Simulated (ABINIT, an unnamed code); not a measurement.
# InP (F-43m): G0W0 with ABINIT, start to end, part 3 of 3

Wanted: ground state, empty states, screening and self-energy for InP (F-43m).

ABINIT 10.8.3.22 (patched build); PBE and many-body steps on it, plane waves. Known limits of the many-body steps: not at the basis limit; exchange with frozen shells missing; mesh may overstate the screening; no spin-orbit coupling; coarse k mesh.

So far. Step 3 (Bands along the symmetry lines): The gap is 0.709 eV, as in the run before at this level. Step 4 (Empty states on the mesh, 4×4×4 mesh, 37 bands): On this mesh the gap is 0.709 eV.

The database entry behind the starting cell differs from later determinations by our own check (0.1 to 0.3 % short, probably kX units), so it need not match the best structure at ambient conditions.

## Step 5: Screening, 4×4×4 mesh, 33 bands, screening to 98 eV

The RPA dielectric matrix is built and inverted for each q.

This step: RPA screening on PBE, plane waves, norm-conserving pseudopotentials.

Input file run.abi:

```
acell 3*1.0 Angstrom
rprim 
  -0.000000000000 2.930500000000 2.930500000000
  2.930500000000 -0.000000000000 2.930500000000
  2.930500000000 2.930500000000 -0.000000000000
ntypat 2
znucl 49 15
natom 2
typat 1 2
xred 
  0.000000000000 0.000000000000 0.000000000000
  0.250000000000 0.250000000000 0.250000000000
pp_dirpath "pseudos"
pseudos "In.upf, P.upf"
ecut 31
ngkpt 4 4 4
nshiftk 1
shiftk 0 0 0
kptopt 1
chksymbreak 0
istwfk *1
occopt 1
irdwfk 1
optdriver 3
nband 33
ecuteps 3.6
inclvkb 2
awtr 1
symchi 1
indata_prefix "in"
outdata_prefix "out"
tmpdata_prefix "tmp"
```

Command:

```console
$ abinit run.abi > log
```

Numbers of over 12 decimals in the logs are rounded to 6 here.

The log of the run:

```text
.Version 10.8.3.22 of ABINIT. v10.8.2 released Aug 2026.

 Symmetries : space group F-4 3 m (#216); Bravais cF (face-center cubic)
[... echo of the input left out ...]
== DATASET  1 ==================================================================
-   mpi_nproc: 1, omp_nthreads: -1 (-1 if OMP is not activated)

--- !DatasetInfo
iteration_state: {dtset: 1, }
dimensions: {natom: 2, nkpt: 8, mband: 33, nsppol: 1, nspinor: 1, nspden: 1, mpw: 2826, }
cutoff_energies: {ecut:  31.0, pawecutdg:  -1.0, }
electrons: {nelect:   1.80000000E+01, charge:   0.00000000E+00, occopt:   1.00000000E+00, tsmear:   1.00000000E-02, }

 SCREENING: Calculation of the susceptibility and dielectric matrices

 Based on a program developped by R.W. Godby, V. Olevano, G. Onida, and L. Reining.
 Incorporated in ABINIT by V. Olevano, G.-M. Rignanese, and M. Torrent.
.Using double precision arithmetic ; gwpc =  8

[... cell and pseudopotentials left out ...]
--------------------------------------------------------------------------------

 ==== K-mesh for the wavefunctions ====
 Number of points in the irreducible wedge :     8
[... list of points left out ...]
 Together with 24 symmetry operations and time-reversal symmetry
 yields    64 points in the full Brillouin Zone.

 ==== Q-mesh for the screening function ====
 Number of points in the irreducible wedge :     8
[... list of points left out ...]
 Together with 24 symmetry operations and time-reversal symmetry
 yields    64 points in the full Brillouin Zone.

 setmesh: FFT mesh size selected  =    25x   25x   25
          total number of points  =        15625

 vcoul_init : cutoff-mode = AUXILIARY_FUNCTION
 q-points for optical limit:   1
     1)      0.000010    0.000020    0.000030

- screening: taking advantage of time-reversal symmetry
- Maximum band index for partially occupied states nbvw = 9
- Remaining bands to be divided among processors   nbcw = 24
- Number of bands treated by each node ~24

 Number of electrons calculated from density =   18.0000; Expected =   18.0000
 average of density, n =  0.052993
 r_s =    1.6516
 omega_plasma =   22.2058 [eV]

 calculating chi0 at frequencies [eV] :
  1    0.000000E+00    0.000000E+00
  2    0.000000E+00    2.220578E+01

--------------------------------------------------------------------------------
  q-point number  1        q = ( 0.000000, 0.000000, 0.000000) [r.l.u.]
--------------------------------------------------------------------------------
[... chi0 elements left out ...]
 For q-point:  0.000010 0.000020 0.000030
  dielectric constant =  42.9010
  dielectric constant without local fields =  45.4986

  Average fulfillment of the sum rule on Im[epsilon] for q-point    1 :     36.75  [%]
[... wings left out ...]
  q-point number  2        q = ( 0.250000, 0.000000, 0.000000) [r.l.u.]
--------------------------------------------------------------------------------
[... chi0 elements left out ...]
  Average fulfillment of the sum rule on Im[epsilon] for q-point    2 :     57.38  [%]

 [... 6 further q-points ...]
```

This step gave:

| Item | Value |
| --- | --- |
| ε∞ with local fields, on this mesh, along the program's q direction | 42.90 |
| the same without local fields | 45.50 |
| plasma frequency | 22.21 eV |
| plane waves in the screening matrix | 113 |

Local fields lower ε∞ by 6 %. On a Γ-centred mesh this coarse the value itself is usually too large, while a short band sum pulls it down.

## Step 6: Self-energy, 4×4×4 mesh, 33 bands, screening to 98 eV

The self-energy is evaluated for the states that the input lists, and the levels follow from it, in one-shot runs by the linearised quasiparticle equation.

This step: G0W0 on PBE, plane waves, norm-conserving pseudopotentials.

run.abi, as its differences from that of step 5:

```diff
@@ -23,8 +23,15 @@
 irdwfk 1
-optdriver 3
+optdriver 4
 nband 33
+gwcalctyp 0
+ecutsigx 31
+symsigma 1
+nkptgw 1
+kptgw 
+  0.0000000000 0.0000000000 0.0000000000
+bdgw 
+  7 13
 ecuteps 3.6
-inclvkb 2
-awtr 1
-symchi 1
+irdscr 1
+ppmodel 1
 indata_prefix "in"
```

Command:

```console
$ abinit run.abi > log
```

The log of the run:

```text
.Version 10.8.3.22 of ABINIT. v10.8.2 released Aug 2026.

 Symmetries : space group F-4 3 m (#216); Bravais cF (face-center cubic)
[... echo of the input left out ...]
== DATASET  1 ==================================================================
-   mpi_nproc: 1, omp_nthreads: -1 (-1 if OMP is not activated)

--- !DatasetInfo
iteration_state: {dtset: 1, }
dimensions: {natom: 2, nkpt: 8, mband: 33, nsppol: 1, nspinor: 1, nspden: 1, mpw: 2826, }
cutoff_energies: {ecut:  31.0, pawecutdg:  -1.0, }
electrons: {nelect:   1.80000000E+01, charge:   0.00000000E+00, occopt:   1.00000000E+00, tsmear:   1.00000000E-02, }

 SIGMA: Calculation of the GW corrections

 Based on a program developped by R.W. Godby, V. Olevano, G. Onida, and L. Reining.
 Incorporated in ABINIT by V. Olevano, G.-M. Rignanese, and M. Torrent.
.Using double precision arithmetic ; gwpc =  8

[... cell and pseudopotentials left out ...]
--------------------------------------------------------------------------------

 ==== K-mesh for the wavefunctions ====
 Number of points in the irreducible wedge :     8
[... list of points left out ...]
 Together with 24 symmetry operations and time-reversal symmetry
 yields    64 points in the full Brillouin Zone.

 ==== Q-mesh for screening function ====
 Number of points in the irreducible wedge :     8
[... list of points left out ...]
 Together with 24 symmetry operations and time-reversal symmetry
 yields    64 points in the full Brillouin Zone.

 vcoul_init : cutoff-mode = AUXILIARY_FUNCTION
 q-points for optical limit:   1
     1)      0.000010    0.000020    0.000030
 setmesh: FFT mesh size selected  =    40x   40x   40
          total number of points  =        64000

 Number of electrons calculated from density =   18.0000; Expected =   18.0000
 average of density, n =  0.052993
 r_s =    1.6516
 omega_plasma =   22.2058 [eV]

 === KS Band Gaps ===
  >>>> For spin  1
   Minimum direct gap =   0.7094 [eV], located at k-point      :   0.0000  0.0000  0.0000
   Fundamental gap    =   0.7094 [eV], Top of valence bands at :   0.0000  0.0000  0.0000
                                       Bottom of conduction at :   0.0000  0.0000  0.0000
 SIGMA fundamental parameters:
 PLASMON POLE MODEL  1
 number of plane-waves for SigmaX                 2741
 number of plane-waves for SigmaC and W            113
 number of plane-waves for wavefunctions          2741
 number of bands                                    33
 number of independent spin polarizations            1
 number of spinorial components                      1
 number of k-points in IBZ                           8
 number of q-points in IBZ                           8
 number of symmetry operations                      24
 number of k-points in BZ                           64
 number of q-points in BZ                           64
 number of frequencies for dSigma/dE                 9
 frequency step for dSigma/dE [eV]                0.25
 number of omega for Sigma on real axis              0
 max omega for Sigma on real axis  [eV]           0.00
 zcut for avoiding poles [eV]                     0.10

 EPSILON^-1 parameters (SCR file):
 dimension of the eps^-1 matrix on file            113
 dimension of the eps^-1 matrix used               113
 number of plane-waves for wavefunctions          2741
 number of bands                                    33
 number of q-points in IBZ                           8
 number of frequencies                               2
 number of real frequencies                          1
 number of imag frequencies                          1

 matrix elements of self-energy operator (all in [eV])

 Perturbative Calculation

--- !SelfEnergy_ee
iteration_state: {dtset: 1, }
kpoint     : [   0.000,    0.000,    0.000, ]
spin       : 1
KS_gap     :    0.709
QP_gap     :    1.033
Delta_QP_KS:    0.324
data: !SigmaeeData |
     Band     E0 <VxcDFT>   SigX SigC(E0)      Z dSigC/dE  Sig(E)    E-E0       E
        7   4.474 -12.528 -14.199   1.919   0.773  -0.294 -12.337   0.191   4.665
        8   4.474 -12.528 -14.199   1.919   0.773  -0.294 -12.337   0.191   4.665
        9   4.474 -12.528 -14.199   1.919   0.773  -0.294 -12.337   0.191   4.665
       10   5.183 -11.291  -7.493  -3.144   0.788  -0.269 -10.776   0.515   5.698
       11   8.562 -10.216  -6.368  -3.373   0.794  -0.260  -9.839   0.377   8.938
       12   8.562 -10.216  -6.368  -3.373   0.794  -0.260  -9.839   0.377   8.938
       13   8.562 -10.216  -6.368  -3.373   0.794  -0.260  -9.839   0.377   8.938

== END DATASET(S) ==============================================================
================================================================================

 -outvars: echo values of variables after computation  --------
           etotal      0.0000000000E+00
            nband          33
             nkpt           8
          spgroup         216
 [... the other variables as echoed above ...]

 Calculation completed.
```

This step gave:

* G0W0 gap on the points computed: 1.033 eV
* starting gap on the mesh: 0.7094 eV
* k of the valence top: 0, 0, 0
* k of the conduction bottom: 0, 0, 0
* Z at the valence top: 0.773
* Z at the conduction bottom: 0.788
* least direct G0W0 gap on the computed points: 1.033 eV

The gap on the mesh goes from 0.71 eV to 1.03 eV, a correction of +0.32 eV.

Limits: finite bands, cutoff and mesh; exchange with frozen shells missing; no spin-orbit coupling; coarse k mesh. v1 is the top filled band, c1 the lowest empty one. Levels before and after the correction, in eV, zero at the valence-band top of each column:

```tsv
	conduction bottom	valence top
Kohn-Sham	0.71	0.00
G0W0	1.03	0.00
```

```tsv
	level	energy (eV)
Kohn-Sham	Γ v3-v1	0.000
Kohn-Sham	Γ c1	0.709
Kohn-Sham	Γ c2-c4	4.088
G0W0	Γ v3-v1	0.000
G0W0	Γ c1	1.033
G0W0	Γ c2-c4	4.273
```

## Step 8: What came out

| Quantity | Value |
| --- | --- |
| PBE gap | 0.71 eV, direct |
| G0W0 gap on the mesh | 1.03 eV |
| GW settings | 4×4×4 mesh, 33 bands, screening to 98 eV, Godby-Needs plasmon pole |
| known limits | not at the basis limit; exchange with frozen shells missing; mesh may overstate the screening; no spin-orbit coupling; coarse k mesh |

**Reading.** G0W0 moves the gap on the mesh from 0.71 eV to 1.03 eV (+0.32 eV), with Z of 0.77 and 0.79 at the edges. Local fields lower the RPA ε∞ on this mesh from 45.50 to 42.90; a Γ-centred mesh this coarse tends to raise both, most where the direct gap is narrow, while a short band sum lowers them. Only 1 of the mesh's irreducible points was corrected, so a valley elsewhere could overtake. The dearest step here is «bands along the symmetry lines». Bands and cutoff are finite, so the gap is not at the basis limit. The miss can reach some tenths of an eV and take either sign; the mesh is an error of its own. In the G0W0 run levels were corrected at 1 k point alone, so a gap called «on the mesh» is the least over those, and an edge elsewhere would be missed. The 4×4×4 mesh is coarse for this cell, which bears on the long-range parts of exchange and screening. The norm-conserving file of at least one element keeps a d shell over frozen s and p shells of the same row. Exchange with those shells is missing from the self-energy, an error of 0.3 to 0.9 eV in cases checked, whose sign depends on which edge lies on those atoms. The RPA ε∞ on this mesh reaches over 25; with a narrow direct gap a coarse mesh can overstate it, and the correction is then too small. The many-body steps are scalar-relativistic: spin-orbit coupling is not in them.

[Paths, hosts, dates, memory and timing lines, banners, echoed tables and standing remarks are left out of the program output.]

[Logs are printed without paths, hosts, clocks, repeated set-up lines and the standing remarks that a program may print on its own settings, such as how far it seeks lower states.]

[Runs of the session that timed out or met a known fault of the program may be left out.]

[Hosts, paths, dates, database ids (printed as entryN), source tags and the programs' standing remarks are cut or masked in the printed files.]

[G0W0 gaps are taken among the corrected bands and points alone; a level outside them can change the order at an edge.]

[Where the unnamed code stands beside ABINIT at settings called matched, ABINIT's density can come from a denser mesh and the files from another edition; pairs whose starting gaps differed by over 0.03 eV were left out, so agreement reads better than it is.]
